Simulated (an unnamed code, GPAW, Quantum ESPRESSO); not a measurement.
# Angle-resolved view of monolayer CdCl2, part 4 of 7

Aim: the bands that angle-resolved photoemission would see on monolayer CdCl2, and the vacuum level. Spin–orbit coupling is left out of the bands unless a step names it.

unnamed code, Quantum ESPRESSO 7.5 and GPAW 26.7.0; DFT, LDA, plane-wave PAW, default files, scalar-relativistic (the session's first sound run).

So far, gap on the k-mesh (eV): step 2 (the crystal that the slab is cut from) 2.71.

**5. Quantum ESPRESSO: self-consistent run**

This step: DFT, LDA, plane waves, ultrasoft GBRV pseudopotentials, scalar-relativistic (Quantum ESPRESSO 7.5).

The main run's cell is run in Quantum ESPRESSO, with other potentials, to see which digits hang on the program.

File scf.in:

```
&control
  calculation = 'scf'
  prefix = 'pes'
  outdir = './tmp'
  pseudo_dir = './pp'
  tprnfor = .true.
/
&system
  ibrav = 0
  nat = 3
  ntyp = 2
  ecutwfc = 40.0
  ecutrho = 200.0
  occupations = 'smearing'
  nbnd = 21
  smearing = 'fd'
  degauss = 0.00147
/
&electrons
  conv_thr = 1.8e-08
  mixing_beta = 0.3
  electron_maxstep = 120
  mixing_mode = 'local-TF'
/
ATOMIC_SPECIES
Cl 35.4500 cl_lda_v1.4.uspp.F.UPF
Cd 112.4140 cd_lda_v1.uspp.F.UPF
CELL_PARAMETERS angstrom
 3.749415264 -0.000000000 -0.000000000
 -0.000000000 3.749415264 0.000000000
 -0.000000000 0.000000000 17.874857451
ATOMIC_POSITIONS crystal
Cl 0.500000000 0.000000000 0.585962295
Cd 0.500000000 0.500000000 0.500000000
Cl -0.000000000 0.500000000 0.414037705
K_POINTS automatic
8 8 1 0 0 0
```

Started as:

```
$ OMP_NUM_THREADS=1 mpirun -n 4 pw.x -nk 4 -in scf.in > scf.out
```

The program printed:

```text
Program PWSCF v.7.5 starts

     This program is part of the open-source Quantum ESPRESSO suite
     for quantum simulation of materials; please cite
         "P. Giannozzi et al., J. Phys.:Condens. Matter 21 395502 (2009);
         "P. Giannozzi et al., J. Phys.:Condens. Matter 29 465901 (2017);
         "P. Giannozzi et al., J. Chem. Phys. 152 154105 (2020);
          URL
     in publications or presentations arising from this work. More details at

     Parallel version (MPI & OpenMP), running on       4 processor cores
     Number of MPI processes:                 4
     Threads/MPI process:                     1

     MPI processes distributed on     1 nodes
     71093 MiB available memory on the printing compute node when the environment starts

     Current dimensions of program PWSCF are:
     Max number of different atomic species (ntypx) = 10
     Max number of k-points (npk) =  40000
     Max angular momentum in pseudopotentials (lmaxx) =  4
     Message from routine setup:
     using ibrav=0 with symmetry is DISCOURAGED, use correct ibrav instead

     K-points division:     npool     =       4
     Subspace diagonalization in iterative solution of the eigenvalue problem:
     a serial algorithm will be used

     G-vector sticks info
     --------------------
     sticks:   dense  smooth     PW     G-vecs:    dense   smooth      PW
     Sum         793     641    193                81009    57961    9603

     Using Slab Decomposition

     bravais-lattice index     =            0
     lattice parameter (alat)  =       7.0854  a.u.
     unit-cell volume          =    1695.7674 (a.u.)^3
     number of atoms/cell      =            3
     number of atomic types    =            2
     number of electrons       =        26.00
     number of Kohn-Sham states=           21
     kinetic-energy cutoff     =      40.0000  Ry
     charge density cutoff     =     200.0000  Ry
     scf convergence threshold =      1.8E-08
     mixing beta               =       0.3000
     number of iterations used =            8  local-TF  mixing
     Exchange-correlation= SLA  PZ   NOGX NOGC
                           (   1   1   0   0   0   0   0)

     celldm(1)=   7.085368  celldm(2)=   0.000000  celldm(3)=   0.000000
     celldm(4)=   0.000000  celldm(5)=   0.000000  celldm(6)=   0.000000

     crystal axes: (cart. coord. in units of alat)
               a(1) = (   1.000000  -0.000000  -0.000000 )
               a(2) = (  -0.000000   1.000000   0.000000 )
               a(3) = (  -0.000000   0.000000   4.767372 )

     reciprocal axes: (cart. coord. in units 2 pi/alat)
               b(1) = (  1.000000  0.000000  0.000000 )
               b(2) = (  0.000000  1.000000  0.000000 )
               b(3) = (  0.000000  0.000000  0.209759 )

     PseudoPot. # 1 for Cl read from file:
     ./pp/cl_lda_v1.4.uspp.F.UPF
     Pseudo is Ultrasoft + core correction, Zval =  7.0
     Generated by new atomic code, or converted to UPF format
     Using radial grid of  909 points,  6 beta functions with:
                l(1) =   0
                l(2) =   0
                l(3) =   1
                l(4) =   1
                l(5) =   2
                l(6) =   2
     Q(r) pseudized with  8 coefficients,  rinner =    1.300   1.300   1.300
                                                       1.300   1.300

     PseudoPot. # 2 for Cd read from file:
     ./pp/cd_lda_v1.uspp.F.UPF
     Pseudo is Ultrasoft + core correction, Zval = 12.0
     Generated by new atomic code, or converted to UPF format
     Using radial grid of  889 points,  6 beta functions with:
                l(1) =   0
                l(2) =   0
                l(3) =   1
                l(4) =   1
                l(5) =   2
                l(6) =   2
     Q(r) pseudized with  6 coefficients,  rinner =    1.000   1.000   1.000
                                                       1.000   1.000

     atomic species   valence    mass     pseudopotential
     Cl                7.00    35.45000     Cl( 1.00)
     Cd               12.00   112.41400     Cd( 1.00)

      8 Sym. Ops. (no inversion) found

   Cartesian axes

     site n.     atom                  positions (alat units)
         1        Cl     tau(   1) = (   0.5000000   0.0000000   2.7935003  )
         2        Cd     tau(   2) = (   0.5000000   0.5000000   2.3836860  )
         3        Cl     tau(   3) = (  -0.0000000   0.5000000   1.9738718  )

     number of k points=    15  Fermi-Dirac smearing, width (Ry)=  0.0015
                       cart. coord. in units 2pi/alat
        k(    1) = (   0.0000000   0.0000000   0.0000000), wk =   0.0312500
        k(    2) = (   0.0000000   0.1250000   0.0000000), wk =   0.1250000
        k(    3) = (   0.0000000   0.2500000   0.0000000), wk =   0.1250000
        k(    4) = (   0.0000000   0.3750000   0.0000000), wk =   0.1250000
        k(    5) = (   0.0000000  -0.5000000   0.0000000), wk =   0.0625000
        k(    6) = (   0.1250000   0.1250000   0.0000000), wk =   0.1250000
        k(    7) = (   0.1250000   0.2500000   0.0000000), wk =   0.2500000
        k(    8) = (   0.1250000   0.3750000   0.0000000), wk =   0.2500000
        k(    9) = (   0.1250000  -0.5000000   0.0000000), wk =   0.1250000
        k(   10) = (   0.2500000   0.2500000   0.0000000), wk =   0.1250000
        k(   11) = (   0.2500000   0.3750000   0.0000000), wk =   0.2500000
        k(   12) = (   0.2500000  -0.5000000   0.0000000), wk =   0.1250000
        k(   13) = (   0.3750000   0.3750000   0.0000000), wk =   0.1250000
        k(   14) = (   0.3750000  -0.5000000   0.0000000), wk =   0.1250000
        k(   15) = (  -0.5000000  -0.5000000   0.0000000), wk =   0.0312500

     Dense  grid:    81009 G-vectors     FFT dimensions: (  32,  32, 160)

     Smooth grid:    57961 G-vectors     FFT dimensions: (  30,  30, 144)

     Initial potential from superposition of free atoms

     starting charge      25.5000, renormalised to      26.0000

     negative rho (up, down):  5.113E-02 0.000E+00
     Starting wfcs are   17 randomized atomic wfcs +    4 random wfcs

     Self-consistent Calculation

     iteration #  1     ecut=    40.00 Ry     beta= 0.30
     Davidson diagonalization with overlap
     ethr =  1.00E-02,  avg # of iterations =  8.2

     Threshold (ethr) on eigenvalues was too large:
     Diagonalizing with lowered threshold

[...]

     total energy              =    -181.29242773 Ry
     estimated scf accuracy    <       0.00009129 Ry

     iteration #  6     ecut=    40.00 Ry     beta= 0.30
     Davidson diagonalization with overlap
     ethr =  3.51E-07,  avg # of iterations =  4.7

     negative rho (up, down):  5.047E-02 0.000E+00

     total energy              =    -181.29243800 Ry
     estimated scf accuracy    <       0.00003624 Ry

     iteration #  7     ecut=    40.00 Ry     beta= 0.30
     Davidson diagonalization with overlap
     ethr =  1.39E-07,  avg # of iterations =  2.0

     negative rho (up, down):  5.057E-02 0.000E+00

     total energy              =    -181.29244345 Ry
     estimated scf accuracy    <       0.00000752 Ry

     iteration #  8     ecut=    40.00 Ry     beta= 0.30
     Davidson diagonalization with overlap
     ethr =  2.89E-08,  avg # of iterations =  2.0

     negative rho (up, down):  5.009E-02 0.000E+00

     total energy              =    -181.29244011 Ry
     estimated scf accuracy    <       0.00000511 Ry

     iteration #  9     ecut=    40.00 Ry     beta= 0.30
     Davidson diagonalization with overlap
     ethr =  1.97E-08,  avg # of iterations =  2.2

     negative rho (up, down):  4.995E-02 0.000E+00

     total energy              =    -181.29243954 Ry
     estimated scf accuracy    <       0.00000136 Ry

     iteration # 10     ecut=    40.00 Ry     beta= 0.30
     Davidson diagonalization with overlap
     ethr =  5.22E-09,  avg # of iterations =  1.9

     negative rho (up, down):  4.957E-02 0.000E+00

     total energy              =    -181.29243828 Ry
     estimated scf accuracy    <       0.00000077 Ry

     iteration # 11     ecut=    40.00 Ry     beta= 0.30
     Davidson diagonalization with overlap
     ethr =  2.97E-09,  avg # of iterations =  3.3

     negative rho (up, down):  4.952E-02 0.000E+00

     total energy              =    -181.29243837 Ry
     estimated scf accuracy    <       0.00000012 Ry

     iteration # 12     ecut=    40.00 Ry     beta= 0.30
     Davidson diagonalization with overlap
     ethr =  4.69E-10,  avg # of iterations =  3.4

     negative rho (up, down):  4.947E-02 0.000E+00

     total energy              =    -181.29243837 Ry
     estimated scf accuracy    <       0.00000004 Ry

     iteration # 13     ecut=    40.00 Ry     beta= 0.30
     Davidson diagonalization with overlap
     ethr =  1.39E-10,  avg # of iterations =  2.8

     negative rho (up, down):  4.945E-02 0.000E+00

     End of self-consistent calculation

          k = 0.0000 0.0000 0.0000 (  7205 PWs)   bands (ev):

   -18.3154 -18.0541 -11.4369 -11.4369 -11.2673 -11.1724 -10.8574  -7.6264
    -5.7323  -5.7323  -5.3794  -4.7253  -4.7253  -1.1647   1.1320   2.7768
     2.9944   3.7295   4.3317   4.8457   5.2328

          k = 0.0000 0.1250 0.0000 (  7199 PWs)   bands (ev):

   -18.2831 -18.0423 -11.4374 -11.4318 -11.2105 -11.1340 -10.8785  -7.6670
    -6.0462  -5.6720  -5.3986  -4.9520  -4.7298  -0.8826   1.5183   2.9023
     3.0471   3.7289   4.1721   4.8966   5.2510

          k = 0.0000 0.2500 0.0000 (  7228 PWs)   bands (ev):

   -18.2006 -18.0169 -11.4191 -11.4145 -11.0961 -11.0168 -10.9286  -7.8741
    -6.6052  -5.5729  -5.5175  -5.2635  -4.7491  -0.3384   2.3410   2.6609
     3.3795   3.8784   4.3160   5.2512   5.3898

          k = 0.0000 0.3750 0.0000 (  7266 PWs)   bands (ev):

   -18.1046 -18.0029 -11.4062 -11.3710 -10.9774 -10.9773 -10.8726  -8.2848
    -6.9426  -5.7616  -5.4456  -5.3403  -4.7899   0.0718   2.1690   3.3154
     3.9853   4.4056   4.8014   5.1787   5.3752

          k = 0.0000-0.5000 0.0000 (  7262 PWs)   bands (ev):

   -18.0457 -18.0155 -11.4007 -11.3487 -10.9973 -10.9139 -10.8080  -8.5094
    -7.0479  -5.7646  -5.5648  -5.2525  -4.8208   0.1862   2.1054   3.8120
     4.4643   4.4971   5.1267   5.2023   5.4108

          k = 0.1250 0.1250 0.0000 (  7226 PWs)   bands (ev):

   -18.2518 -18.0299 -11.4261 -11.4256 -11.1605 -11.1041 -10.9007  -7.6941
    -6.0574  -5.9074  -5.4289  -4.9680  -4.9307  -0.6039   1.8930   3.0371
     3.1048   3.7067   4.2560   4.5082   5.3710

          k = 0.1250 0.2500 0.0000 (  7236 PWs)   bands (ev):

   -18.1719 -18.0030 -11.4042 -11.3903 -11.0607 -11.0059 -10.9476  -7.8602
    -6.5580  -5.8163  -5.5995  -5.2715  -4.9532  -0.0707   2.6906   2.7240
     3.4480   3.8362   4.4176   4.7713   5.5886

          k = 0.1250 0.3750 0.0000 (  7242 PWs)   bands (ev):

   -18.0796 -17.9867 -11.3840 -11.3355 -11.0235 -10.9450 -10.8624  -8.2337
    -6.8677  -5.8683  -5.5832  -5.4664  -4.9822   0.3267   2.2513   3.4191
     3.9059   4.4307   4.7271   5.0725   5.5546

          k = 0.1250-0.5000 0.0000 (  7244 PWs)   bands (ev):

[...]
4.3164   4.3502   5.1492   5.4013   5.6296

          k = 0.2500 0.2500 0.0000 (  7250 PWs)   bands (ev):

[...]
3.5797   4.0236   4.7312   5.0400   5.7387

          k = 0.2500 0.3750 0.0000 (  7260 PWs)   bands (ev):

[...]
4.1505   4.5871   5.1130   5.6008   5.9547

          k = 0.2500-0.5000 0.0000 (  7254 PWs)   bands (ev):

   -17.9680 -17.9534 -11.2939 -11.2083 -11.1238 -10.8681 -10.7957  -8.2956
    -6.7030  -6.4456  -5.7549  -5.6347  -5.4146   0.8709   2.1050   2.6446
     4.2030   5.1739   5.5125   5.7943   6.0882

          k = 0.3750 0.3750 0.0000 (  7256 PWs)   bands (ev):

   -17.9502 -17.9135 -11.2105 -11.1644 -11.1627 -10.8446 -10.8346  -8.1171
    -6.9172  -6.2663  -6.0902  -5.6816  -5.6195   1.0722   2.0273   2.0520
     4.4077   4.8863   5.7232   6.5572   6.7886

          k = 0.3750-0.5000 0.0000 (  7264 PWs)   bands (ev):

   -17.9125 -17.9084 -11.1981 -11.1659 -11.1027 -10.8482 -10.8122  -8.1942
    -6.9029  -6.3741  -5.9881  -5.7907  -5.7514   1.1581   1.8073   1.9078
     4.3709   5.6190   5.9612   6.5137   6.7899

          k =-0.5000-0.5000 0.0000 (  7292 PWs)   bands (ev):

   -17.8894 -17.8894 -11.2276 -11.0961 -11.0426 -10.8407 -10.8407  -8.2106
    -6.9813  -6.1323  -6.1323  -5.9444  -5.8957   1.2525   1.6477   1.6477
     4.4809   6.3146   6.3147   6.3490   7.0799

     the Fermi energy is    -2.3933 ev

!    total energy              =    -181.29243837 Ry
     estimated scf accuracy    <          5.8E-09 Ry
     smearing contrib. (-TS)   =       0.00000000 Ry
     internal energy E=F+TS    =    -181.29243837 Ry

     The total energy is F=E-TS. E is the sum of the following terms:
     one-electron contribution =    -603.70708769 Ry
     hartree contribution      =     310.93360931 Ry
     xc contribution           =     -57.77691450 Ry
     ewald contribution        =     169.25795451 Ry

     convergence has been achieved in  13 iterations

     negative rho (up, down):  4.945E-02 0.000E+00

     Forces acting on atoms (cartesian axes, Ry/au):

     atom    1 type  1   force =     0.00000000    0.00000000    0.00521041
     atom    2 type  2   force =     0.00000000    0.00000000    0.00000000
     atom    3 type  1   force =     0.00000000    0.00000000   -0.00521041

     Total force =     0.007369     Total SCF correction =     0.000046

     XML data file, charge density, pseudopotentials, collected wavefunctions

     Called by init_run:

     Called by electrons:

     Called by c_bands:

     Called by *egterg:

     Called by h_psi:

     General routines

     Parallel routines

=------------------------------------------------------------------------------=
   JOB DONE.
=------------------------------------------------------------------------------=
```

This step gave:

* free energy: -2466.6093 eV
* Fermi energy: -2.393 eV
* gap on the k-mesh: 3.561 eV

**6. Quantum ESPRESSO: planar potential**

pp.x writes the bare plus Hartree potential and average.x takes its planar mean, whose flat part in the vacuum is the vacuum level.

File pp.in:

```
&inputpp
  prefix = 'pes'
  outdir = './tmp'
  filplot = 'v.dat'
  plot_num = 11
/
```

File average.in:

```
1
v.dat
1.0
400
3
3.779
```

Started as:

```
$ OMP_NUM_THREADS=1 pp.x -in pp.in > pp.out
$ OMP_NUM_THREADS=1 average.x < average.in > average.out
```

The program printed:

```text
[banner, memory and clock lines left out]
Program POST-PROC v.7.5 starts

          URL

     ./tmp/pes.save/

     IMPORTANT: XC functional enforced from input :
     Exchange-correlation= PZ
                           (   1   1   0   0   0   0   0)
     Any further DFT definition will be discarded
     Please, verify this is what you really want

     G-vector sticks info

     negative rho (up, down):  4.945E-02 0.000E+00

     Calling punch_plot, plot_num =  11
     Writing data to file  v.dat
     Message from routine chdens:
     namelist plot not found or invalid, exiting
```

This step gave:

- ionisation potential, upper face: 7.942 eV
- upper vacuum level less the lowest empty level (Kohn–Sham affinity): 4.381 eV
- ionisation potential, lower face: 7.942 eV

From the valence-band maximum. Table of planar mean, electrostatic potential by z:

```
z (Å)  planar mean, electrostatic potential (eV)
    0                                       7.94
    1                                       7.94
    2                                       7.94
    3                                       7.94
    4                                       7.94
    5                                       7.93
    6                                       7.67
    7                                      0.109
    8                                      0.446
    9                                      -3.55
   10                                     -0.646
   11                                       2.56
   12                                       7.76
   13                                       7.94
   14                                       7.94
   15                                       7.94
   16                                       7.94
   17                                       7.94
```

[end of part 4 of 7]

[Logs are printed without paths, hosts, clocks, repeated set-up lines and the standing remarks that a program may print on its own settings, such as how far it seeks lower states.]

[Hosts, paths, dates, database ids (printed as entryN), source tags and the programs' standing remarks are cut or masked in the printed files.]

[Maps of the electrostatic potential energy from the unnamed code leave out the sawtooth potential of an applied field or a dipole correction, so their vacuum need not be flat; work functions include it.]
